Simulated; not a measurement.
# Calculated records

```xyz
3
Lattice="3.729 0.000 0.000 -1.865 3.230 0.000 0.000 0.000 6.137" Properties=species:S:1:pos:R:3 pbc="T T T" subject="ZrSe2 (P-3m1): phonons and vibrational spectra" method="DFT PBEsol, scalar-relativistic, plane waves, PAW" program="unnamed code" settings_of_one_run="cutoff 420 eV, 12×12×6 k-mesh, Gaussian occupations, smearing width 0.01 eV" cost="4 runs, 47 s in all on 8 threads of Arm Neoverse V2, shared host (the runs of this entry)" notes="These are harmonic frequencies at zero temperature: anharmonic shifts, linewidths and thermal expansion are left out." space_group_after_relaxation_within_0p01_a="P-3m1" volume_per_atom="24.6 Å³" gap_on_the_k_mesh="0.0897 eV" highest_optical_mode_at_the_zone_centre_no_lo_to_term="247 cm⁻¹" lowest_optical_zone_centre_mode="107 cm⁻¹" imaginary_modes_at_gamma_the_only_wavevector_solved="none"
Zr    0.000    0.000    0.000
Se    1.865    1.077    4.550
Se    0.000    2.153    1.587
```

[Logs are printed without paths, hosts, clocks, repeated set-up lines and the standing remarks that a program may print on its own settings, such as how far it seeks lower states.]

[Hosts, paths, dates, database ids (printed as entryN), source tags and the programs' standing remarks are cut or masked in the printed files.]
